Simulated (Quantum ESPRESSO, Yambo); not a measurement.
# Excitons of AgCl (Fm-3m) on ever denser meshes, part 3 of 3

Wanted: excitons and ε₂ of AgCl (Fm-3m), with cost.

Quantum ESPRESSO 7.5 and Yambo 5.3.0; PBE and many-body steps on it, plane waves. Known limits of the many-body steps: not at the basis limit; d shell near the gap, gap tends to lie low; no spin-orbit coupling in some runs; coarse k mesh; bindings not settled in the k mesh.

So far. Step 8 (Empty states on the mesh, 6×6×6 mesh, 46 bands): On this mesh the gap is 0.880 eV. Step 10 (k mesh (6×6×6)): The lowest state lies at 3.916 eV, 0.512 eV under the direct gap.

### 11. Empty states on the mesh, 8×8×8 mesh, 46 bands

This step: Quantum ESPRESSO 7.5; DFT, PBE with spin-orbit coupling, plane waves, norm-conserving pseudopotentials.

pw.in

```
&control
  calculation = 'nscf'
  prefix = 'x'
  outdir = 'o'
  pseudo_dir = 'pseudo'
/
&system
  ibrav = 0
  nat = 2
  ntyp = 2
  ecutwfc = 74.0
  nbnd = 46
  force_symmorphic = .true.
  noncolin = .true.
  lspinorb = .true.
/
&electrons
  conv_thr = 1e-9
  electron_maxstep = 80
  diago_full_acc = .true.
  diago_thr_init = 5e-6
/
ATOMIC_SPECIES
  Ag 107.87 Ag.upf
  Cl 35.45 Cl.upf
CELL_PARAMETERS angstrom
  0.0000000000 2.7985000000 2.7985000000
  2.7985000000 0.0000000000 2.7985000000
  2.7985000000 2.7985000000 -0.0000000000
ATOMIC_POSITIONS crystal
  Ag 0.0000000000 0.0000000000 0.0000000000
  Cl 0.5000000000 0.5000000000 0.5000000000
K_POINTS automatic
  8 8 8 0 0 0
```

Launch:

```bash
OMP_NUM_THREADS=1 mpirun -n 8 pw.x -nk 4 -in pw.in > pw.out
```

What it wrote:

```text
[banner, memory and clock lines left out]
Program PWSCF v.7.5 starts

     Atomic positions and unit cell read from directory:
     o/x.save/

     Message from routine setup:
     using ibrav=0 with symmetry is DISCOURAGED, use correct ibrav instead

     bravais-lattice index     =            0
     lattice parameter (alat)  =       7.4789  a.u.
     unit-cell volume          =     295.8030 (a.u.)^3
     number of atoms/cell      =            2
     number of atomic types    =            2
     number of electrons       =        26.00
[...]
k = 0.0884 0.0884-0.0884 (  3185 PWs)   bands (ev):

[...]
21.8525  21.8525  23.1563  23.1563  23.3740  23.3740

          k = 0.1768 0.1768-0.1768 (  3182 PWs)   bands (ev):

[...]
6.9723   6.9723  10.6002  10.6002  15.4689  15.4689  16.7171  16.7171
    16.9241  16.9241  19.7537  19.7537  19.7552  19.7552  20.2076  20.2076
    24.2138  24.2138  25.5924  25.5924  25.8375  25.8376

          k = 0.2652 0.2652-0.2652 (  3187 PWs)   bands (ev):

     [... further k-points ...]

     highest occupied, lowest unoccupied level (ev):     7.7294    8.6094

     XML data file, pseudopotentials, collected wavefunctions
```

Run time: 11 s. Hardware: 8 MPI ranks of Arm Neoverse V1, shared host; peak memory 0.49 GiB.

Numbers from this step:

```
gap                                                           : 0.8799 eV
k of the valence top                                          : 0, 0, -0.5
k of the conduction bottom                                    : 0, 0, 0
least direct gap                                              : 3.021 eV
k points computed                                             : 29
lowest point of the top converged band, above the valence top : 13.40 eV
```

On this mesh the gap is 0.880 eV.

### 12. Conversion and set-up

This step: Yambo 5.3.0; conversion and set-up on PBE with spin-orbit coupling, plane waves, norm-conserving pseudopotentials.

Launch:

```bash
(cd o/x.save; p2y > p2y.log; mv SAVE ../..); yambo > setup.log
```

What it wrote:

```text
 Yambo, version 5.3.0

 [02] CORE Variables Setup
 =========================

  [02.01] Unit cells
  ==================

  Cell kind             :  FCC
  Atoms in the cell     :  Ag  Cl
  number of Ag atoms    :  1
  number of Cl atoms    :  1

  List of atomic masses
  Mass of Ag    :  107.8700
  Mass of Cl    :  35.45000

  List of atomic coordinates    : [cc]
  Ag1       :  0.000000  0.000000  0.000000  order 1
  Cl1       :  5.288399  5.288399  5.288399  order 2

  Alat factors          :  5.288399  5.288399  5.288399 [a.u.]
  Direct lattice volume :  295.8030 [a.u.]
[...]
Q [ 1]         [rlu]:  0.000000  0.000000  0.000000
 Q [ 2]         [rlu]: -0.15337E-16 -0.15337E-16  0.12500
 Q [ 3]         [rlu]: -0.30674E-16 -0.30674E-16  0.25000
[...]
Q [ 8]         [rlu]:  0.20443E-16  0.12500      0.37500
 Q [ 9]         [rlu]:  0.86922E-17  0.12500      0.50000
 Q [10]         [rlu]:  0.58367E-17  0.12500     -0.37500
     [... 17 further rows ...]
 Q [28]         [rlu]:  0.125000 -0.500000 -0.375000
 Q [29]         [rlu]:  0.250000 -0.500000 -0.250000

  [03.01] X indexes
  =================

   [03.01.01] Sigma indexes
   ========================

 [06] Game Over & Game summary
```

### 13. k mesh (8×8×8)

This step: Bethe-Salpeter equation on PBE with a scissors shift with spin-orbit coupling, plane waves, norm-conserving pseudopotentials.

bse7.in

```
optics
bss
bse
em1s
dipoles
rim_cut
RandQpts= 1000000
RandGvec= 1 RL
Chimod= "HARTREE"
BSKmod= "SEX"
BSEmod= "resonant"
BSSmod= "d"
BSENGexx= 20 Ry
BSENGBlk= 4 Ry
% BSEQptR
 1 | 1 |
%
% BSEBands
 23 | 28 |
%
% BEnRange
 0 | 7 | eV
%
% BDmRange
 0.1 | 0.1 | eV
%
BEnSteps= 141
% BLongDir
 1 | 0 | 0 |
%
% BndsRnXs
 9 | 46 |
%
NGsBlkXs= 4 Ry
% LongDrXs
 1 | 1 | 1 |
%
% KfnQP_E
 1.407 | 1.0 | 1.0 |
%
WRbsWF
FFTGvecs= 33 Ry
```

Launch:

```bash
OMP_NUM_THREADS=2 mpirun -n 4 yambo -F bse7.in -J bse7 -C bse7 > bse7.log
```

What it wrote:

```text
 Yambo, version 5.3.0

 [02] CORE Variables Setup
 =========================

  [... cell, symmetries and grids as in the set-up ...]

  [02.05] Energies & Occupations
  ==============================

  [X] === General ===
  [X] Electronic Temperature                        :  0.000000  0.000000 [eV K]
  [X] Bosonic    Temperature                        :  0.000000  0.000000 [eV K]
  [X] Finite Temperature mode                       : no
  [X] El. density                                   :  0.59315E+24 [cm-3]
  [X] Fermi Level                                   :  7.729437 [eV]

  [X] === Gaps and Widths ===
  [X] Conduction Band Min                           :  0.879925 [eV]
  [X] Valence Band Max                              :  0.000000 [eV]
  [X] Filled Bands                                  :  26
  [X] Empty Bands                                   :   27   46
  [X] Direct Gap                                    :  3.020684 [eV]
  [X] Direct Gap localized at k                     :  1
  [X] Indirect Gap                                  :  0.879925 [eV]
  [X] Indirect Gap between kpts                     :   5   1
  [X] Last valence band width                       :  2.140759 [eV]
  [X] 1st conduction band width                     :  3.994310 [eV]

 [03] Transferred momenta grid and indexing
 ==========================================

 [BZ sampling] Q-grid is User defined and/or read from the database

 IBZ Q-points                                      :  29
 BZ  Q-points                                      :   512

 K/Q-points units:
 rlu = crystal or reduced units; cc = cartesian coordinates; iku = interal k-units

 Q [ 1]         [rlu]:  0.000000  0.000000  0.000000
 Q [ 2]         [rlu]: -0.15337E-16 -0.15337E-16  0.12500
[...]
X matrix size                                    :   59
  X band range                                     :    9   46
  X e/h energy range                               : -1.000000 -1.000000 [eV]
  X Time ordering                                  : T
  X Hxc Kernel                                     : HARTREE
  X Drude frequency                                :  0.000000  0.000000
  X poles                                          :  100.0000 [o/o]
  RL vectors in the sum                            :   965
  [r,Vnl] included                                 : yes
  Field direction                                  :  0.577350E-5  0.577350E-5  0.577350E-5
  BZ energy Double Grid                            : no
  BZ energy DbGd points                            : 0
  BZ Q point size factor                           : -1.000000
  X Optical Averaged directions                    : none

 [08] Bethe Salpeter Equation driver
 ===================================

  [08.01] Bethe Salpeter Equation @q1
  ===================================

   [08.01.01] Transition pre-analysis @q1
   ======================================

   [08.01.02] Transition Groups build-up @q1
   =========================================

   [BSK] Transition groups (total):   58
   [BSK] Size (resonant):   4096
   [BSK]         (total):   4096
   [BSK] N. of matrices :  1

   [08.01.03] Loading Dipoles @q1
   ==============================

   [08.01.04] Independent Particles properties @q1
   ===============================================

   ==========================================================

   [BSE] Exchange components :   531
   [BSE] Correlation components :    59   331

    [08.01.05.01] Screened interaction header I/O
    =============================================

    [08.01.05.02] Main kernel loop
    ==============================

    [08.01.05.03] Wave-Function Phases
    ==================================

    [BSE] WF phases found       :  36.80556 [o/o]

   [08.01.06] BSE solver(s) @q1
   ============================

   [08.01.07] Diago Solver @q1
   ===========================

 [11] Game Over & Game summary
```

This step gave:

| Item | Value |
| --- | --- |
| transitions in the window | 4096 |
| direct gap of the transition levels | 4.428 eV |
| lowest state | 3.924 eV |
| first strong exciton (over a fiftieth of the strongest listed) | 4.107 eV |
| binding of the lowest state below the direct gap | 0.5038 eV |
| Coulomb term of one mesh cell | 0.3110 eV |

The binding is 1.6 times the screened Coulomb term of one mesh cell (0.31 eV), so it is not shown settled.

The lowest state lies at 3.924 eV, 0.504 eV under the direct gap.

The ε₂ has structure finer than the step of the table below, so its rows give means over 0.2 eV, whole bins alone (the curve runs from 0 to 7 eV). Peaks (eV: height): BSE 4.15: 6.27, 4.75: 4.95, 5.35: 7.88; no electron-hole interaction 4.65: 2.64, 6.30: 8.19.

Field along x; broadening 0.1 eV; transition window only. Limits: finite bands, cutoff and mesh; d shell near the gap, gap tends to lie low; exciton not shown settled in the k mesh. The ε₂ by photon energy; means over each step:

```csv
photon energy (eV),BSE,no electron-hole interaction
0.2,0.0147,0.0111
0.4,0.0161,0.0120
0.6,0.0176,0.0130
0.8,0.0194,0.0141
1.0,0.0215,0.0153
1.2,0.0240,0.0168
1.4,0.0269,0.0184
1.6,0.0304,0.0204
1.8,0.0346,0.0227
2.0,0.0399,0.0254
2.2,0.0466,0.0286
2.4,0.0552,0.0326
2.6,0.0668,0.0375
2.8,0.0827,0.0437
3.0,0.106,0.0519
3.2,0.143,0.0629
3.4,0.206,0.0784
3.6,0.340,0.102
3.8,0.737,0.142
4.0,2.96,0.225
4.2,4.77,0.480
4.4,2.71,1.75
4.6,2.62,2.47
4.8,4.18,1.55
5.0,3.77,2.07
5.2,5.07,2.81
5.4,7.02,3.03
5.6,4.58,3.83
5.8,4.28,5.34
6.0,3.55,5.04
6.2,1.78,6.49
6.4,0.951,7.08
6.6,0.752,3.41
6.8,0.669,2.14
```

### 14. Spectrum in a wider window

bse8.in

```
optics
bss
bse
em1s
dipoles
rim_cut
RandQpts= 1000000
RandGvec= 1 RL
Chimod= "HARTREE"
BSKmod= "SEX"
BSEmod= "resonant"
BSSmod= "h"
BSENGexx= 20 Ry
BSENGBlk= 4 Ry
% BSEQptR
 1 | 1 |
%
% BSEBands
 21 | 32 |
%
% BEnRange
 0 | 9 | eV
%
% BDmRange
 0.1 | 0.1 | eV
%
BEnSteps= 181
% BLongDir
 1 | 0 | 0 |
%
% BndsRnXs
 9 | 46 |
%
NGsBlkXs= 4 Ry
% LongDrXs
 1 | 1 | 1 |
%
% KfnQP_E
 1.407 | 1.0 | 1.0 |
%
BSHayTrs= -0.02
FFTGvecs= 33 Ry
```

Launch:

```bash
OMP_NUM_THREADS=2 mpirun -n 4 yambo -F bse8.in -J bse8,bse7_W -C bse8 > bse8.log
```

What it wrote:

```text
 Yambo, version 5.3.0

 [02] CORE Variables Setup
 =========================

  [... cell, symmetries and grids as in the set-up ...]

  [02.05] Energies & Occupations
  ==============================

  [X] === General ===
  [X] Electronic Temperature                        :  0.000000  0.000000 [eV K]
  [X] Bosonic    Temperature                        :  0.000000  0.000000 [eV K]
  [X] Finite Temperature mode                       : no
  [X] El. density                                   :  0.59315E+24 [cm-3]
[...]
============================

   [08.01.07] Haydock Solver in the optics basis @q1 using the hermitian scheme
   ============================================================================

   Accuracy (requested)      : -0.020000 [o/o]

   [WARNING] [EPS_extend] Possible inaccuracy in the EPS prolungation

   [WARNING] [EPS_extend] Possible inaccuracy in the EPS prolungation

   [WARNING] [EPS_extend] Possible inaccuracy in the EPS prolungation

[...]
[WARNING] [EPS_extend] Possible inaccuracy in the EPS prolungation

   [WARNING] [EPS_extend] Possible inaccuracy in the EPS prolungation
   Iterations                :   88

 [11] Game Over & Game summary
```

Numbers from this step:

| Item | Value |
| --- | --- |
| transitions in the window | 18432 |
| direct gap of the transition levels | 4.428 eV |

The ε₂ has structure finer than the step of the table below, so its rows give means over 0.2 eV, whole bins alone (the curve runs from 0 to 9 eV). Peaks (eV: height): BSE 4.10: 7.28, 4.75: 5.91, 5.35: 8.88, 7.05: 3.16, 8.40: 2.13; no electron-hole interaction 4.65: 2.68, 6.30: 8.55, 7.45: 3.58, 8.90: 2.06.

Field along x; broadening 0.1 eV; transition window only. Limits: finite bands, cutoff and mesh; d shell near the gap, gap tends to lie low; exciton not shown settled in the k mesh. ε₂ against photon energy; means over each step:

```csv
photon energy (eV),BSE,no electron-hole interaction
0.2,0.0209,0.0149
0.4,0.0227,0.0160
0.6,0.0248,0.0172
0.8,0.0271,0.0186
1.0,0.0298,0.0201
1.2,0.0330,0.0218
1.4,0.0368,0.0238
1.6,0.0413,0.0261
1.8,0.0468,0.0287
2.0,0.0536,0.0319
2.2,0.0620,0.0356
2.4,0.0729,0.0401
2.6,0.0874,0.0456
2.8,0.107,0.0525
3.0,0.136,0.0614
3.2,0.181,0.0733
3.4,0.260,0.0900
3.6,0.426,0.115
3.8,0.922,0.157
4.0,3.73,0.242
4.2,5.50,0.499
4.4,3.22,1.77
4.6,3.54,2.50
4.8,5.12,1.61
5.0,4.74,2.18
5.2,6.27,3.05
5.4,8.00,3.23
5.6,5.70,4.02
5.8,5.34,5.50
6.0,4.16,5.38
6.2,2.37,6.89
6.4,1.83,7.39
6.6,1.68,3.90
6.8,1.92,2.78
7.0,2.85,1.90
7.2,2.40,2.51
7.4,1.63,3.29
7.6,1.25,2.73
7.8,0.757,2.73
8.0,0.966,1.79
8.2,1.40,0.985
8.4,1.99,1.52
8.6,1.76,1.34
8.8,1.35,1.83
```

### 15. The runs together

```csv
run,mesh,transitions,broadening (eV),direct gap (eV),lowest state (eV),binding (eV),mesh cell's term (eV),tallest peak (eV),height
excitons,4×4×4,512,0.1,4.428,3.812,0.615,0.583,4.45,15.7
k mesh (6×6×6),6×6×6,1728,0.1,4.428,3.916,0.512,0.411,4.20,8.49
k mesh (8×8×8),8×8×8,4096,0.1,4.428,3.924,0.504,0.311,5.35,7.88
spectrum in a wider window,8×8×8,18432,0.1,4.428,-,-,-,5.35,8.88
```

### 16. Outcome

| Property | Result |
| --- | --- |
| excitons | lowest state 3.812 eV (not settled in the k mesh) |
| k mesh (6×6×6) | lowest state 3.916 eV (not settled in the k mesh) |
| k mesh (8×8×8) | lowest state 3.924 eV (not settled in the k mesh) |
| spectrum in a wider window | tallest peak 5.3 eV |

In words: On the 4×4×4 mesh the lowest exciton lies at 3.812 eV, 0.615 eV below the direct gap; one cell of the mesh carries a screened Coulomb term of 0.58 eV, so this binding is not shown settled. That state is dark or weak; the first strong one lies at 4.426 eV. Bindings below are those of the lowest state. Between the two densest meshes the binding falls by 0.08 of the fall in the mesh cell's term (the screened Coulomb energy of a charge repeated on the supercell that the mesh stands for), so it has nearly stopped following the mesh. k mesh (6×6×6), against «excitons (4×4×4)»: the lowest state moves by +0.104 eV. k mesh (8×8×8), against «k mesh (6×6×6)»: the lowest state moves by +0.008 eV. Spectrum in a wider window, against «k mesh (8×8×8)»: the tallest peak stays (keys changed: BSEBands, BSSmod, BSHayTrs, BEnRange, BEnSteps and the band window). Lines within a few meV of each other can be one level split by numerical noise, or distinct levels. Screening is static and electronic alone, and only transitions inside the band window count. The 4×4×4 mesh is coarse for this cell, which bears on the long-range parts of exchange and screening. A d shell, filled or nearly so, lies near the gap. One-shot GW converges very slowly in bands there, not always from below, and on a semilocal start the gap tends to come out low; starts rich in exact exchange can overshoot instead.

[Paths, hosts, dates, memory and timing lines, banners, echoed tables and standing remarks are left out of the program output.]

[Logs are printed without paths, hosts, clocks, repeated set-up lines and the standing remarks that a program may print on its own settings, such as how far it seeks lower states.]

[Runs of the session that timed out or met a known fault of the program may be left out.]

[Hosts, paths, dates, database ids (printed as entryN), source tags and the programs' standing remarks are cut or masked in the printed files.]
